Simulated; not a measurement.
# Molecular dynamics of cubic perovskite-type RbCaH3, size series (135 atoms), part 3 of 3

Aim: follow cubic perovskite-type RbCaH3, size series (135 atoms) for a short time with forces from DFT, then look at structure and electrons in the last frame.

Kohn-Sham DFT, PBE, PAW (set soft_2), plane waves.

The cell: 27 Rb, 27 Ca and 81 H. Only the Γ point is sampled, in a cell whose shortest periodic width is 14 Å.

So far. Step 3 (Dynamics started at 300 K): Over the second half of 101 fs the temperature averages 192 K with swings of 10 K r.m.s. The conserved energy stays within 0.016 meV/atom, peak to peak. From first frame to last H has the largest mean square displacement, 0.066 Å² at the end; the farthest move is 0.47 Å. The mean temperature of 192 K lies well off the 300 K of the input, so the thermostat hasn't yet brought the run to equilibrium. The run spans 0.10 ps, too short for its means to be equilibrium values.

## Step 5: Single point at the last frame

The last frame is solved once more, with the analyses that the dynamics left out.

input.yaml

```yaml
crystal:
  lattice:
    - [13.641, 0.0, 0.0]
    - [0.0, 13.641, 0.0]
    - [0.0, 0.0, 13.641]
  atoms:
    - { symbol: Rb, position: [0.01517, 0.00326, 0.99743] }
    - { symbol: Ca, position: [0.17428, 0.16629, 0.15858] }
    - { symbol: H, position: [0.16959, 0.15868, 0.98544] }
    - { symbol: H, position: [0.00018, 0.15983, 0.17246] }
    - { symbol: H, position: [0.16349, 0.99716, 0.15909] }
    - { symbol: Rb, position: [0.0036, 0.00248, 0.33106] }
    - { symbol: Ca, position: [0.17318, 0.16255, 0.49552] }
    - { symbol: H, position: [0.19353, 0.16784, 0.32199] }
    - { symbol: H, position: [0.00496, 0.16044, 0.50686] }
    - { symbol: H, position: [0.16608, 0.99917, 0.5195] }
    - { symbol: Rb, position: [0.99433, 0.98899, 0.67759] }
    - { symbol: Ca, position: [0.17035, 0.16135, 0.82122] }
    - { symbol: H, position: [0.19574, 0.16539, 0.66262] }
    - { symbol: H, position: [0.00751, 0.15253, 0.81291] }
    - { symbol: H, position: [0.18264, 0.98338, 0.83833] }
    - { symbol: Rb, position: [0.99861, 0.3398, 0.99675] }
    - { symbol: Ca, position: [0.17678, 0.49357, 0.17151] }
    - { symbol: H, position: [0.17114, 0.5114, 0.01254] }
    - { symbol: H, position: [0.99612, 0.50488, 0.18012] }
    - { symbol: H, position: [0.17095, 0.32194, 0.16008] }
    - { symbol: Rb, position: [0.99353, 0.32713, 0.34033] }
    - { symbol: Ca, position: [0.16172, 0.50332, 0.4926] }
    - { symbol: H, position: [0.1842, 0.48197, 0.33188] }
    - { symbol: H, position: [0.00626, 0.49528, 0.47798] }
    - { symbol: H, position: [0.16858, 0.3278, 0.50053] }
    - { symbol: Rb, position: [0.99728, 0.34611, 0.66735] }
    - { symbol: Ca, position: [0.16987, 0.49036, 0.83751] }
    - { symbol: H, position: [0.15124, 0.49546, 0.64957] }
    - { symbol: H, position: [0.99344, 0.49418, 0.83054] }
    - { symbol: H, position: [0.15687, 0.33418, 0.85085] }
    - { symbol: Rb, position: [0.99962, 0.64737, 0.9991] }
    - { symbol: Ca, position: [0.16925, 0.82972, 0.17099] }
    [... 97 atom lines left out ...]
    - { symbol: H, position: [0.82182, 0.66792, 0.4861] }
    - { symbol: Rb, position: [0.64423, 0.6692, 0.67241] }
    - { symbol: Ca, position: [0.83216, 0.83716, 0.84203] }
    - { symbol: H, position: [0.83648, 0.81961, 0.67953] }
    - { symbol: H, position: [0.66668, 0.83144, 0.81811] }
    - { symbol: H, position: [0.84085, 0.66782, 0.84372] }
kpoints:
  mp_grid: { grid: [1, 1, 1] }
hamiltonian:
  xc: pbe
scf:
  occupations: { method: gaussian, width: 0.05 }
output:
  forces: true
  stress: true
  populations: true
  dos:
    method: { smearing: { sigma: 0.1 } }
    de: 0.1
    projected: { site_lists: { Ca: [Ca], H: [H], Rb: [Rb] } }
  eigenvalues: true
  write_density: true
  write_potential: true
  volumetric_format: npy
```

Run with:

```
> dft run input.yaml --threads 4 --pin off --max-ram 15872MiB --backend cpu --events-out ev --progress --plain --runs-dir out
```

Numbers of over 12 decimals in the logs are rounded to 6 here.

What it wrote:

```text
[...]
Crystal: 135 atoms, lattice volume = 2538.275 Å³
Basis set: ecut = 420 eV, 49509 PW (Γ), exchange–correlation on 192×192×192 points (8 copies of the dense FFT grid, shifted against one another)
Bands: 432, of which v1, the nominal top of the filled ones, is band 297 counted from 1 (296 counted from 0)
Symmetry: 1 space group operations
[...]
k-points: 1
[...]
SCF iter   1: F=—  HF=-138607.382618 eV  |F-HF|=—  |Δ(HF+E_count)|=         —  Δρ=8.79e-4  dr2=4.13e-2  ethr=1.77e-3  ⟨swp⟩=9.0  Hψ=2308  notcnv=0  defer=57
[...]
SCF iter   7: F=-138607.398056 eV  HF=-138607.398056 eV  |F-HF|=1.49e-8  |Δ(HF+E_count)|=   3.66e-7  Δρ=7.03e-7  dr2=1.59e-8  ethr=1.68e-11  ⟨swp⟩=17.0  Hψ=3406  notcnv=0
SCF 1 converged in 7 iterations: F = -138607.398056 eV  dr2 = 1.59e-8
[...]
SCF converged after 7 iterations
Free energy (F): -138607.398056 eV
[...]
Internal energy: -138607.398056 eV  (E = F + TS)
E sigma→0 (E₀):  -138607.398056 eV
Fermi energy:    4.044408 eV
[...]
--- Forces (eV/Å), atoms counted from 1 ---
  atom   1  Rb    -0.03471360    -0.10828712    -0.00353372
  atom   2  Ca    -0.06605046    -0.37762362     0.27089540
  atom   3  H     -0.00043573     0.01370136     0.30968043
  atom   4  H      0.38462876    -0.03094099    -0.11637659
  atom   5  H      0.02812564    -0.02054350    -0.00477140
  atom   6  Rb    -0.00945722    -0.12910955     0.06415327
  atom   7  Ca     0.03876607    -0.11492925     0.02602892
  atom   8  H     -0.30229653    -0.06908872     0.31537723
  atom   9  H     -0.13470077     0.06274541    -0.10491747
  atom  10  H     -0.03625295    -0.01989057    -0.14371652
  atom  11  Rb     0.17190010    -0.01769607    -0.22293166
  atom  12  Ca     0.10763440    -0.06034098     0.24063624
  atom  13  H     -0.03062437     0.09962725    -0.13000860
  atom  14  H     -0.15139300    -0.00951256     0.15816832
[...]
atom 134  H     -0.04411047    -0.06320400     0.21629204
  atom 135  H     -0.12722533    -0.19427189     0.10663167
  max |Σ_I F_I| component: 6.23e-5 eV/Å
--- Stress (GPa, compression-positive) ---
        0.197018       0.020886       0.000967
        0.020886       0.245842       0.029375
        0.000967       0.029375       0.181029
  P = ⅓ Tr σ = 0.2080 GPa (2.080 kbar)
--- Band table (eV) ---
[...]
--- Löwdin populations: 135 sites ---
  site symbol       q [e]
     0     Rb      8.3503
     1     Ca      8.4691
     2      H      1.6522
[...]
134      H      1.6445
  spilling = 0.010817 (of n_electrons = 594.000000)
```

Run time: 39 s. Hardware: 4 threads of Arm Neoverse V2, shared host; peak memory 3.1 GiB.

Read from the output:

| Item | Value |
| --- | --- |
| free energy | -138607.3981 eV |
| free energy per atom | -1026.7215 eV/atom |
| SCF cycles | 7 |
| pressure | 0.208 GPa |
| r.m.s. force component | 0.2344 eV/Å |
| longest force | 0.9978 eV/Å |
| Fermi energy | 4.044 eV |
| gap (highest filled to lowest empty level) | 3.474 eV |
| spilling of the projection | 0.01082 |

Length of the force by element:

| element | coordination | atoms | mean length of the force (eV/Å) | spread | least | most |
| --- | --- | --- | --- | --- | --- | --- |
| Ca | all | 27 | 0.484 | 0.203 | 0.124 | 0.998 |
| H | all | 81 | 0.325 | 0.184 | 0.0352 | 0.941 |
| Rb | all | 27 | 0.332 | 0.142 | 0.0541 | 0.658 |

Löwdin charges by element (they lack the spilled electrons, 0.048 e an atom on average):

| element | coordination | atoms | mean charge (e) | spread | least | most |
| --- | --- | --- | --- | --- | --- | --- |
| Ca | all | 27 | 1.53 | 0.0027 | 1.53 | 1.54 |
| H | all | 81 | -0.650 | 0.0048 | -0.660 | -0.637 |
| Rb | all | 27 | 0.653 | 0.0024 | 0.648 | 0.657 |

Density of states as counts of states in windows of 1 eV (from the Fermi level), total and the larger projections:

| from (eV) | to (eV) | total | H s | Rb s | Ca s |
| --- | --- | --- | --- | --- | --- |
| -10 | -5 | 0.0 | 0.0 | 0.0 | 0.0 |
| -5 | -4 | 5.3 | 2.6 | 1.3 | 1.3 |
| -4 | -3 | 33.7 | 20.8 | 3.7 | 7.8 |
| -3 | -2 | 103.8 | 90.1 | 4.0 | 3.0 |
| -2 | -1 | 19.2 | 17.4 | 0.3 | 0.1 |
| -1 | 1 | 0.0 | 0.0 | 0.0 | 0.0 |
| 1 | 2 | 19.2 | 1.0 | 7.6 | 0.8 |
| 2 | 3 | 52.9 | 0.8 | 9.0 | 1.4 |
| 3 | 4 | 101.0 | 1.3 | 4.9 | 6.4 |

Between -26 and -10 eV lie 324 more states.

The stored curve holds about 486 of the 594 electrons; the rest, give or take the few that broadening carries across the Fermi level, lie in deeper levels below its range.

The levels nearest the highest filled one (over half full), pooled over k-points and spins:

| level less the highest filled one (eV) | occupation |
| --- | --- |
| -0.199 | 2 |
| -0.186 | 2 |
| -0.155 | 2 |
| -0.0913 | 2 |
| -0.059 | 2 |
| 0 | 2 |
| 3.47 | 0 |
| 3.48 | 0 |
| 3.55 | 0 |
| 3.58 | 0 |
| 3.61 | 0 |
| 3.62 | 0 |

Valence density in the ac plane at fractional y = 0.165, with atoms of Ca and H within 0.2 Å of it. It is the smooth field of the valence electrons, not physical close to the nuclei.

Ten steps, logarithmic in the rise over the least value, from '0' (0.0 e/Å³) to '9' (5.8 e/Å³), each cell a mean:
```
00012465310000000134432100000124543100
00011333210111000122221111100123321100
21112455311233211356531233321257753111
44325899742466423799963356532589985224
65336899742344323699863345432479974234
33213566421122111356531112111135532123
11001233321000001233210000000123332101
00001246531000002356421000000134653100
00001245531000001355421000000124542100
11001123211000001223210000000123321101
33212566421111111356421111111367753123
65335899742344324799852344322589985235
54225899742456434799863356532479874224
21112465421233322466532234321134431111
00001123211111101233211111100123332100
00001245431000001355421000000124653100
00001346531000001355421000000123543100
11001233321111101223210000000012221111
33212466421233321356531111111246652123
64325899742356533699963234432479985335
53225899742344323699963346642479985334
21112566421111111356531223321245642111
00001232210000000123321111110123332100
00012454310000000235542100000124653100
```
Columns run along a (13.6 Å), rows up along c (13.6 Å). Atoms in or near the plane, at fractional coordinates: Ca at (0.17, 0.16), H at (0.17, 0.99), H at (0.00, 0.17), Ca at (0.17, 0.50), H at (0.19, 0.32), H at (0.00, 0.51), Ca at (0.17, 0.82), H at (0.20, 0.66), H at (0.01, 0.81), Ca at (0.51, 0.16), H at (0.34, 0.18), Ca at (0.50, 0.49), H at (0.50, 0.33), H at (0.34, 0.48) and more.

Electrostatic potential energy in the ac plane at fractional y = 0.165, with atoms of Ca and H within 0.2 Å of it. With pseudopotentials it is smooth inside the atoms' cores, unlike the true potential.

Values in eV, 13 rows by 16 columns, each cell a mean:
```
  7   7  -4   3   7   7   7   6   3   7   7   7   6  -1   5   7
  6   2 -18 -11   5  -2   5 -14 -23   1  -1   4  -7 -31  -8   6
 -6  -2 -38 -27   3  -3   4 -24 -36  -1  -2   4  -9 -36 -10   3
  7   6   1   2   7   7   7   3   2   5   6   7   6   2   6   8
  7   7   4  -9   7   7   7  -1  -5   7   6   6   7  -5   5   8
  6   4  -7  -4   6   7   6  -2  -5   4   7   6  -3 -16   0   7
 -8  -1 -42 -33   2  -8   2 -33 -42  -1  -9   3 -17 -46 -12   2
  7   4  -4  -2   6   6   5  -4  -7   5   5   7   3  -2   4   7
  7   7   3  -8   8   7   7   2  -6   8   7   7   8  -7   4   7
  7   6   3   2   7   8   7   4   2   6   7   7   5   2   5   7
 -6   0 -34 -27   3 -12   3 -23 -38  -2   1   3  -9 -41 -13   0
  6   2 -21 -16   4   6   5 -12 -22   1   0   3  -3 -23  -5   6
  7   7   1   4   7   7   7   6   0   7   7   7   7  -5   4   7
```
Columns run along a (13.6 Å; values clipped at the 3rd and 97th percentile), rows up along c (13.6 Å). Atoms in or near the plane, at fractional coordinates: Ca at (0.17, 0.16), H at (0.17, 0.99), H at (0.00, 0.17), Ca at (0.17, 0.50), H at (0.19, 0.32), H at (0.00, 0.51), Ca at (0.17, 0.82), H at (0.20, 0.66), H at (0.01, 0.81), Ca at (0.51, 0.16), H at (0.34, 0.18), Ca at (0.50, 0.49), H at (0.50, 0.33), H at (0.34, 0.48) and more.

Mean Löwdin charges: Ca +1.53, H -0.65, Rb +0.65 e (they miss 1.1 % of the electrons, so they add up to more than the cell's charge).

The surroundings of Ca67, which bears the longest force, nearest first, numbered as they follow in the input and with coordinates relative to it.

| atom | x | y | z | distance (Å) | bonds | Löwdin charge (e) | Fx | Fy | Fz (eV/Å) |
| --- | --- | --- | --- | --- | --- | --- | --- | --- | --- |
| Ca67 | 0.00 | 0.00 | 0.00 | 0.00 | 6 | 1.53 | -0.47 | -0.06 | 0.88 |
| H68 | 0.09 | -0.06 | -2.10 | 2.10 | 6 | -0.65 | -0.14 | -0.06 | -0.69 |
| H114 | 2.14 | -0.18 | 0.18 | 2.16 | 6 | -0.65 | 0.28 | 0.01 | 0.02 |
| H85 | -0.25 | 2.30 | 0.20 | 2.32 | 6 | -0.66 | 0.16 | -0.61 | -0.02 |
| H69 | -2.34 | 0.08 | 0.21 | 2.35 | 6 | -0.64 | 0.03 | -0.28 | -0.14 |
| H73 | -0.22 | -0.07 | 2.41 | 2.42 | 6 | -0.65 | 0.09 | -0.04 | -0.22 |
| H70 | 0.01 | -2.45 | 0.19 | 2.45 | 6 | -0.64 | -0.19 | 0.07 | -0.17 |
| Rb131 | 1.89 | 2.08 | 2.45 | 3.73 | 12 | 0.66 | 0.39 | -0.02 | -0.19 |

The column of bonds counts only the pairs H-Ca within 2.93 Å, H-Rb within 3.64 Å; other neighbours, such as metal atoms beside each other in a compound, aren't counted, and periodic images can show an atom twice.

## Step 6: Results

```json
{
  "mean temperature, second half": "191.7 K",
  "temperature swing, second half": "9.652 K",
  "mean pressure, second half": "0.2982 GPa",
  "slope of the conserved energy against time, by least squares": "0.0347 meV/atom/ps",
  "free energy per atom": "-1026.7215 eV/atom",
  "density": "2.271 g/cm³",
  "pressure": "0.208 GPa",
  "r.m.s. force component": "0.2344 eV/Å",
  "gap (highest filled to lowest empty level)": "3.474 eV",
  "wall time of the 3 DFT runs": "37 min"
}
```

What this shows: Over the second half of 101 fs the temperature averages 192 K with swings of 10 K r.m.s. The conserved energy stays within 0.016 meV/atom, peak to peak. The mean temperature of 192 K lies well off the 300 K of the input, so the thermostat hasn't yet brought the run to equilibrium. The run spans 0.10 ps, too short for its means to be equilibrium values. Between filled and empty levels lie 3.47 eV at Γ alone; the mesh holds the band edges only if they fold onto it, so the gap at this level can be narrower or closed, while semilocal functionals tend to narrow gaps against experiment.

What to keep in mind: The pressure of a single frame lacks the kinetic term, about 0.14 GPa here.

[Logs are printed without paths, hosts, clocks, repeated set-up lines and the standing remarks that a program may print on its own settings, such as how far it seeks lower states.]

[Hosts, paths, dates, database ids (printed as entryN), source tags and the programs' standing remarks are cut or masked in the printed files.]
